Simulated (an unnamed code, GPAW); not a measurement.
# CrSnS3 (model structure): what the settings do to the optical spectrum, part 2 of 2

Aim: to see which settings the spectrum of CrSnS3 (model structure) depends on. The cell was made here by substitution or stacking, whether or not such a phase is known. It was built so: All O replaced by S and Pb replaced by Sn in the Pm-3m structure of CrPbO3. The cell is first relaxed with the unnamed code.

GPAW 26.7.0; DFT, RPBE, plane-wave PAW (GPAW data sets), scalar-relativistic, RPA, optical limit.

So far. Step 6 (Fewer bands): The Im ε (base run) has a distinct peak at 2.13 eV.  Step 7 (Carrier damping, 0.01 eV): The Im ε (base run) has a distinct peak at 2.13 eV. 

### Step 8. A changed input

In this try the input is made faulty on purpose, to show what that does.

Input file df.py:

```python
from gpaw.response.df import DielectricFunction

df = DielectricFunction('full.gpw', frequencies={'type': 'nonlinear', 'domega0': 0.03, 'omega2': 8},
                        ecut=50,
                        eta=2.0,
                        nbands=54,
                        rate=0.03,
                        txt='df.txt')
for direction in ['x']:
    df.get_dielectric_function(xc='RPA', direction=direction, filename=f'df_{direction}.csv')
```

Started as:

```
OMP_NUM_THREADS=1 python df.py
```

What it wrote:

```text
Using integrator: PointIntegrator
NonLinearFrequencyDescriptor(from 0.000 to 42.305 eV, 443 points)
Nonperiodic BCs:  [False False False]
Using integrator: PointIntegrator
NonLinearFrequencyDescriptor(from 0.000 to 42.305 eV, 443 points)
Nonperiodic BCs:  [False False False]
Using integrator: PointIntegrator

Calculating chi0 body with:
    Ground state adapter containing:
    Number of spins: 2
    Number of kpoints: 512
    Number of irreducible kpoints: 35
    Number of completely occupied states: 15
    Number of partially occupied states: 23

    Linear response parametrization:
    q_c: [0.0, 0.0, 0.0]
    Number of frequency points: 443
    Planewave cutoff: 50.0
    Number of bands: 54
    Number of planewaves: 81
    Broadening (eta): 2.0

Integrating chi0 body.

Symmetries of q_c:
    Direct symmetries (Uq -> q): 48
    Indirect symmetries (TUq -> q): 0
In total 48 allowed symmetries.

35 groups of equivalent kpoints. 93.1640625% reduction.

Integral kind: spectral function

Calculating chi0 optical extensions with:
    Ground state adapter containing:
    Number of spins: 2
    Number of kpoints: 512
    Number of irreducible kpoints: 35
    Number of completely occupied states: 15
    Number of partially occupied states: 23

    Linear response parametrization:
    Number of frequency points: 443
    Planewave cutoff: 50.0
    Number of bands: 54
    Number of planewaves: 81
    Broadening (eta): 2.0
Integrating chi0 head and wings.

Symmetries of q_c:
    Direct symmetries (Uq -> q): 48
    Indirect symmetries (TUq -> q): 0
In total 48 allowed symmetries.

35 groups of equivalent kpoints. 93.1640625% reduction.

Integral kind: spectral function wings

Calculating drude chi0 with:
    Number of frequency points:443
    Plasma frequency decay rate: 0.03 eV

    Ground state adapter containing:
    Number of spins: 2
    Number of kpoints: 512
    Number of irreducible kpoints: 35
    Number of completely occupied states: 15
    Number of partially occupied states: 23

Symmetries of q_c:
    Direct symmetries (Uq -> q): 48
    Indirect symmetries (TUq -> q): 0
In total 48 allowed symmetries.

35 groups of equivalent kpoints. 93.1640625% reduction.

Integral kind: intraband
Plasma frequency:
[[3.17+0.j 0.  +0.j 0.  +0.j]
 [0.  +0.j 3.17+0.j 0.  +0.j]
 [0.  +0.j 0.  +0.j 3.17+0.j]]
```

The run finished. A setting was moved off its sound value on purpose, so it serves as a test and not as the result.

The fault put into the input: a broadening of electronvolts.

The base run's input doesn't have this fault.

The runs together. The Im ε by photon energy; read off at these points:

```tsv
photon energy (eV)	sound run	this run
0.50	36.5	7.05
1.00	10.9	4.58
1.50	9.78	5.30
2.00	15.2	5.89
2.13	15.5	6.00
2.50	15.4	6.18
2.74	13.0	6.22
3.00	11.5	6.18
3.50	10.3	5.95
4.00	8.88	5.57
4.50	7.01	5.10
5.00	5.56	4.59
5.50	3.96	4.11
6.00	2.95	3.70
6.50	2.30	3.37
7.00	2.45	3.13
7.50	2.88	2.96
8.00	3.28	2.83
8.50	2.97	2.72
9.00	3.09	2.61
9.50	2.63	2.51
10.00	2.72	2.41
10.50	2.51	2.31
11.00	2.95	2.20
11.50	2.57	2.08
12.00	1.93	1.95
12.50	1.78	1.83
13.00	1.62	1.71
13.50	1.51	1.60
14.00	1.38	1.51
14.50	1.36	1.43
15.00	1.31	1.36
15.50	1.15	1.30
16.00	1.25	1.25
16.50	1.31	1.21
17.00	1.29	1.16
17.50	1.42	1.10
18.00	1.20	1.03
18.50	1.01	0.963
```

### Step 9. Local-field cutoff, 130 eV

The size of the dielectric matrix is changed.

Edit df.py of step 8 so:

```diff
@@ -3,4 +3,4 @@
 df = DielectricFunction('full.gpw', frequencies={'type': 'nonlinear', 'domega0': 0.03, 'omega2': 8},
-                        ecut=50,
-                        eta=2.0,
+                        ecut=130,
+                        eta=0.2,
                         nbands=54,
```

Started as:

```
OMP_NUM_THREADS=1 python df.py
```

What it wrote:

```text
Using integrator: PointIntegrator
NonLinearFrequencyDescriptor(from 0.000 to 42.305 eV, 443 points)
Nonperiodic BCs:  [False False False]
Using integrator: PointIntegrator
NonLinearFrequencyDescriptor(from 0.000 to 42.305 eV, 443 points)
Nonperiodic BCs:  [False False False]
Using integrator: PointIntegrator

Calculating chi0 body with:
    Ground state adapter containing:
    Number of spins: 2
    Number of kpoints: 512
    Number of irreducible kpoints: 35
    Number of completely occupied states: 15
    Number of partially occupied states: 23

[...]
Integral kind: spectral function wings

Calculating drude chi0 with:
    Number of frequency points:443
    Plasma frequency decay rate: 0.03 eV

    Ground state adapter containing:
    Number of spins: 2
    Number of kpoints: 512
    Number of irreducible kpoints: 35
    Number of completely occupied states: 15
    Number of partially occupied states: 23

Symmetries of q_c:
    Direct symmetries (Uq -> q): 48
    Indirect symmetries (TUq -> q): 0
In total 48 allowed symmetries.

35 groups of equivalent kpoints. 93.1640625% reduction.

Integral kind: intraband
Plasma frequency:
[[3.17+0.j 0.  +0.j 0.  +0.j]
 [0.  +0.j 3.17+0.j 0.  +0.j]
 [0.  +0.j 0.  +0.j 3.17+0.j]]
```

The runs together. Table of Im ε by photon energy; read off at these points:

```tsv
photon energy (eV)	base run	local-field cutoff, 130 eV
0.50	36.5	36.5
1.00	10.9	10.9
1.50	9.78	9.74
2.00	15.2	15.1
2.13	15.5	15.4
2.50	15.4	15.3
3.00	11.5	11.5
3.50	10.3	10.3
4.00	8.88	8.89
4.50	7.01	7.07
5.00	5.56	5.64
5.50	3.96	4.15
6.00	2.95	3.17
6.50	2.30	2.47
7.00	2.45	2.51
7.50	2.88	2.84
8.00	3.28	3.20
8.50	2.97	2.87
9.00	3.09	2.96
9.50	2.63	2.50
10.00	2.72	2.58
10.50	2.51	2.39
11.00	2.95	2.76
11.50	2.57	2.34
12.00	1.93	1.74
12.50	1.78	1.56
13.00	1.62	1.42
13.50	1.51	1.29
14.00	1.38	1.20
14.50	1.36	1.15
15.00	1.31	1.13
15.50	1.15	1.06
16.00	1.25	1.00
16.50	1.31	1.25
17.00	1.29	1.56
17.50	1.42	2.07
18.00	1.20	1.68
18.50	1.01	1.27
```

The Im ε (base run) has a distinct peak at 2.13 eV. 

### Step 10. Results

**Reading.** The carriers' damping of 0.03 eV is typed, not computed; it shapes the response at the lowest energies. Spin-orbit coupling is left out although heavy atoms are present. The magnetic state comes from one start and need not be the lowest. The curves end at 19 eV, about where the summed bands run out. In this version of GPAW the matrix elements of the optical limit are incomplete, which can lower ε − 1 by up to a tenth where first-row anions or d states rule, and shift it by more in d metals. GPAW's carrier term has the form −ωp²/(ω + i·rate)², which damps like twice the rate and fails at low energy, so the curves leave the lowest energies out. In the base run the sum runs over mesh points 0.17 Å⁻¹ apart with no interpolation, so peaks are partly noise of the mesh, and the Drude plasma energy, a sum over the Fermi surface, isn't converged.

[Machine, clock and banner lines and Python warnings are left out of the logs.]

[Logs are printed without paths, hosts, clocks, repeated set-up lines and the standing remarks that a program may print on its own settings, such as how far it seeks lower states.]

[Hosts, paths, dates, database ids (printed as entryN), source tags and the programs' standing remarks are cut or masked in the printed files.]
